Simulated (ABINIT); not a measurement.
# A GW chain in ABINIT: BaO (Fm-3m)

Wanted: ground state, empty states, screening and self-energy for BaO (Fm-3m).

Calculated with ABINIT 10.8.3; LDA and many-body steps on it, plane waves.

The database entry behind the starting cell differs from later determinations by our own check (about 0.7 % short), so it need not match the best structure at ambient conditions.

## (1) Set-up

Symmetry: Fm-3m, No. 225, cubic system. Conventional cell: a = 5.500 Å, b = 5.500 Å, c = 5.500 Å, α = 90.00°, β = 90.00°, γ = 90.00°. Nearest to Ba lie 6 O at 2.75 Å. O has 6 Ba at 2.75 Å nearest. Farther neighbours and most contacts between anions are not listed.

The cell and positions come from the Crystallography Open Database and are kept as given unless a step says otherwise. Spin-orbit coupling is left out unless a step names it.

## (2) Ground state

This step: ABINIT 10.8.3; DFT, LDA, plane waves, norm-conserving pseudopotentials.

The ground-state density comes first.

run.abi

```
acell 3*1.0 Angstrom
rprim 
  -0.000000000000 2.750000000000 2.750000000000
  2.750000000000 -0.000000000000 2.750000000000
  2.750000000000 2.750000000000 -0.000000000000
ntypat 2
znucl 56 8
natom 2
typat 1 2
xred 
  0.000000000000 0.000000000000 0.000000000000
  0.500000000000 0.500000000000 0.500000000000
pp_dirpath "pseudos"
pseudos "Ba.upf, O.upf"
ecut 36
ngkpt 6 6 6
nshiftk 1
shiftk 0 0 0
kptopt 1
chksymbreak 0
nband 13
occopt 1
tolvrs 1e-10
nstep 60
prtwf 0
optforces 0
optstress 0
indata_prefix "in"
outdata_prefix "out"
tmpdata_prefix "tmp"
```

Started as:

```
> OMP_NUM_THREADS=1 mpirun -n 4 abinit run.abi > log
```

Numbers of over 12 decimals in the logs are rounded to 6 here.

What it wrote:

```text
.Version 10.8.3 of ABINIT. v10.8.2 released Aug 2026.

 Symmetries : space group Fm -3 m (#225); Bravais cF (face-center cubic)
================================================================================
 Values of the parameters that define the memory need of the present run
     intxc =       0    ionmov =       0      iscf =       7    lmnmax =       6
     lnmax =       6     mgfft =      40  mpssoang =       3    mqgrid =    3001
     natom =       2  nloc_mem =       1    nspden =       1   nspinor =       1
    nsppol =       1      nsym =      48    n1xccc =    2501    ntypat =       2
    occopt =       1   xclevel =       1
-    mband =          13        mffmem =           1         mkmem =           4
       mpw =        2909          nfft =       64000          nkpt =          16
================================================================================
  Rough estimation (10% accuracy) of disk space for files :
================================================================================

--------------------------------------------------------------------------------
------------- Echo of variables that govern the present computation ------------
--------------------------------------------------------------------------------
 -outvars: echo values of preprocessed input variables --------
            acell      1.8897261259E+00  1.8897261259E+00  1.8897261259E+00 Bohr

      chksymbreak           0
             ecut      3.60000000E+01 Hartree
-          fftalg         312

              ixc       -1012
              kpt      0.00000000E+00  0.00000000E+00  0.00000000E+00
                       1.66666667E-01  0.00000000E+00  0.00000000E+00
                       3.33333333E-01  0.00000000E+00  0.00000000E+00
                       5.00000000E-01  0.00000000E+00  0.00000000E+00
                       1.66666667E-01  1.66666667E-01  0.00000000E+00
                       3.33333333E-01  1.66666667E-01  0.00000000E+00
                       5.00000000E-01  1.66666667E-01  0.00000000E+00
                      -3.33333333E-01  1.66666667E-01  0.00000000E+00
                      -1.66666667E-01  1.66666667E-01  0.00000000E+00
   [... 5 further rows ...]
                      -3.33333333E-01  3.33333333E-01  1.66666667E-01
                      -3.33333333E-01  5.00000000E-01  1.66666667E-01
         kptrlatt        6    0    0      0    6    0      0    0    6
          kptrlen      4.40958592E+01
P           mkmem           4
            natom           2
            nband          13
            ngfft          40      40      40
             nkpt          16
            nstep          60
             nsym          48
           ntypat           2
              occ      2.000000  2.000000  2.000000  2.000000  2.000000  2.000000
                       2.000000  2.000000  0.000000  0.000000  0.000000  0.000000
                       0.000000
        optforces           0
        optstress           0
            prtwf           0
            rprim     -0.0000000000E+00  2.7500000000E+00  2.7500000000E+00
[...]
spgroup         225

           tolvrs      1.00000000E-10

             xred      0.0000000000E+00  0.0000000000E+00  0.0000000000E+00
[...]
znucl       56.00000    8.00000

================================================================================

 chkinp: Checking input parameters for consistency.

================================================================================
== DATASET  1 ==================================================================
-   mpi_nproc: 4, omp_nthreads: 1 (-1 if OMP is not activated)

--- !DatasetInfo
iteration_state: {dtset: 1, }
dimensions: {natom: 2, nkpt: 16, mband: 13, nsppol: 1, nspinor: 1, nspden: 1, mpw: 2909, }
cutoff_energies: {ecut:  36.0, pawecutdg:  -1.0, }
electrons: {nelect:   1.60000000E+01, charge:   0.00000000E+00, occopt:   1.00000000E+00, tsmear:   1.00000000E-02, }

 Real(R)+Recip(G) space primitive vectors, cartesian coordinates (Bohr,Bohr^-1):
 R(1)=  0.0000000  5.1967468  5.1967468  G(1)= -0.0962140  0.0962140  0.0962140
 R(2)=  5.1967468  0.0000000  5.1967468  G(2)=  0.0962140 -0.0962140  0.0962140
 R(3)=  5.1967468  5.1967468  0.0000000  G(3)=  0.0962140  0.0962140 -0.0962140
 Unit cell volume ucvol=  2.8068854E+02 bohr^3
 Angles (23,13,12)=  6.00000000E+01  6.00000000E+01  6.00000000E+01 degrees

 getcut: wavevector=  0.0000  0.0000  0.0000  ngfft=  40  40  40
         ecut(hartree)=     36.000   => boxcut(ratio)=   2.01510

--- Pseudopotential description ------------------------------------------------
- Ba Generated using ONCVPSP code by D. R. Hamann
- 56.00000  10.00000  180309                  znucl, zion, pspdat
12 -1012 2 -1 1912                            pspcod,pspxc,lmax,lloc,mmax
     nproj     2     2     2
  pspatm : epsatm=   25.95172157
         --- l  ekb(1:nproj) -->
[...]
pspatm: atomic psp has been read  and splines computed

- O Generated using ONCVPSP code by D. R. Hamann
-  8.00000   6.00000  201201                  znucl, zion, pspdat
12 -1012 2 -1 926                             pspcod,pspxc,lmax,lloc,mmax
     nproj     2     2     1
  pspatm : epsatm=    6.27558587
         --- l  ekb(1:nproj) -->
[...]
1   -4.798959   -1.172522
             2   -1.033686
 pspatm: atomic psp has been read  and splines computed

   5.15636919E+02                                ecore*ucvol(ha*bohr**3)
--------------------------------------------------------------------------------

_setup2: Arith. and geom. avg. npw (full set) are    2900.005    2899.988

================================================================================

--- !BeginCycle
iteration_state: {dtset: 1, }
solver: {iscf: 7, nstep: 60, nline: 4, wfoptalg: 0, }
tolerances: {tolvrs: 1.00E-10, }

     iter   Etot(hartree)      deltaE(h)  residm     vres2
 ETOT  1  -44.552317118835    -4.455E+01 6.892E-02 1.083E+03
 ETOT  2  -43.871688508275     6.806E-01 6.182E-03 3.543E+03
 ETOT  3  -44.750051378876    -8.784E-01 1.753E-02 1.521E+02
 ETOT  4  -44.785994814306    -3.594E-02 3.965E-03 3.769E+00
 ETOT  5  -44.787074140366    -1.079E-03 2.748E-03 6.982E-02
 ETOT  6  -44.787072792815     1.348E-06 2.815E-03 7.621E-02
 ETOT  7  -44.787084689086    -1.190E-05 3.617E-04 5.049E-04
 ETOT  8  -44.787084863858    -1.748E-07 2.068E-04 1.613E-05
 ETOT  9  -44.787084870836    -6.978E-09 6.226E-05 8.412E-07
 ETOT 10  -44.787084870997    -1.615E-10 7.589E-05 1.443E-09
 ETOT 11  -44.787084870998    -6.395E-14 2.489E-05 3.318E-11

 At SCF step   11       vres2   =  3.32E-11 < tolvrs=  1.00E-10 =>converged.

--- !ResultsGS
iteration_state: {dtset: 1, }
comment   : Summary of ground state results
lattice_vectors:
- [ -0.0000000,   5.1967468,   5.1967468, ]
- [  5.1967468,  -0.0000000,   5.1967468, ]
- [  5.1967468,   5.1967468,  -0.0000000, ]
lattice_lengths: [   7.34931,    7.34931,    7.34931, ]
lattice_angles: [ 60.000,  60.000,  60.000, ] # degrees, (23, 13, 12)
lattice_volume:   2.8068854E+02
convergence: {deltae: -6.395E-14, res2:  3.318E-11, residm:  2.489E-05, diffor:  0.000E+00, }
etotal    :  -4.47870849E+01
entropy   :   0.00000000E+00
fermie    :   2.00147958E-01
cartesian_stress_tensor: null
pressure_GPa: null
xred      :
- [  0.0000E+00,   0.0000E+00,   0.0000E+00, Ba]
- [  5.0000E-01,   5.0000E-01,   5.0000E-01,  O]
cartesian_forces: null
force_length_stats: {min: null, max: null, mean: null, }

 Integrated electronic density in atomic spheres:
 ------------------------------------------------
 Atom  Sphere_radius  Integrated_density
    1        2.00000          5.29230545
    2        2.00000          6.04689360
================================================================================

 ----iterations are completed or convergence reached----

 Mean square residual over all n,k,spin=   13.592E-08; max=  24.892E-06
 reduced coordinates (array xred) for    2 atoms
       0.000000000000      0.000000000000      0.000000000000
       0.500000000000      0.500000000000      0.500000000000
 rms dE/dt=  0.0000E+00; max dE/dt=  0.0000E+00; dE/dt below (all hartree)
    1       0.000000000000      0.000000000000      0.000000000000
    2       0.000000000000      0.000000000000      0.000000000000

 cartesian coordinates (angstrom) at end:
    1      0.000000     0.000000     0.000000
    2      2.750000     2.750000     2.750000
 length scales=  1.889726125908  1.889726125908  1.889726125908 bohr
              =  1.000000000000  1.000000000000  1.000000000000 angstroms
 prteigrs : about to open file out_EIG
 Fermi (or HOMO) energy (hartree) =   0.20015   Average Vxc (hartree)=  -0.38291
 Eigenvalues (hartree) for nkpt=  16  k points:
 kpt#   1, nband= 13, wtk=  0.00463, kpt=  0.0000  0.0000  0.0000 (reduced coord)
  -0.74914   -0.34096   -0.17546   -0.17546   -0.17546    0.18349    0.18349    0.18349
   0.32599    0.37068    0.37068    0.37068    0.45780
 prteigrs : prtvol=0 or 1, do not print more k-points.

--- !EnergyTerms
iteration_state     : {dtset: 1, }
comment             : Components of total free energy in Hartree
kinetic             :  1.75390228265098E+01
hartree             :  7.07563962521190E+00
xc                  : -1.08359486468419E+01
Ewald energy        : -3.62875665574323E+01
psp_core            :  1.83704301511493E+00
local_psp           : -2.50300405908424E+01
non_local_psp       :  9.14765457282376E-01
total_energy        : -4.47870848709976E+01
total_energy_eV     : -1.21871866525625E+03
band_energy         : -2.36862249590979E+00

== END DATASET(S) ==============================================================
================================================================================

 -outvars: echo values of variables after computation  --------
           etotal     -4.4787084871E+01
            nband          13
             nkpt          16
          spgroup         225
 [... the other variables as echoed above ...]

 Calculation completed.
```

It took 6.2 s on 4 MPI ranks of Arm Neoverse V2, shared host; peak memory 0.29 GiB.

This step gave:

| Property | Result |
| --- | --- |
| total energy | -1218.7187 eV |
| gap | 1.801 eV |
| k of the valence top | 0.5, 0.5, 0 |
| k of the conduction bottom | 0.5, 0.5, 0 |
| least direct gap | 1.801 eV |

The gap is direct, at (0.500, 0.500, 0.000).

(Part 1 of 3 ends here.)

[Paths, hosts, dates, memory and timing lines, banners, echoed tables and standing remarks are left out of the program output.]

[Logs are printed without paths, hosts, clocks, repeated set-up lines and the standing remarks that a program may print on its own settings, such as how far it seeks lower states.]

[Runs of the session that timed out or met a known fault of the program may be left out.]

[Hosts, paths, dates, database ids (printed as entryN), source tags and the programs' standing remarks are cut or masked in the printed files.]

[G0W0 gaps are taken among the corrected bands and points alone; a level outside them can change the order at an edge.]

[Where the unnamed code stands beside ABINIT at settings called matched, ABINIT's density can come from a denser mesh and the files from another edition; pairs whose starting gaps differed by over 0.03 eV were left out, so agreement reads better than it is.]
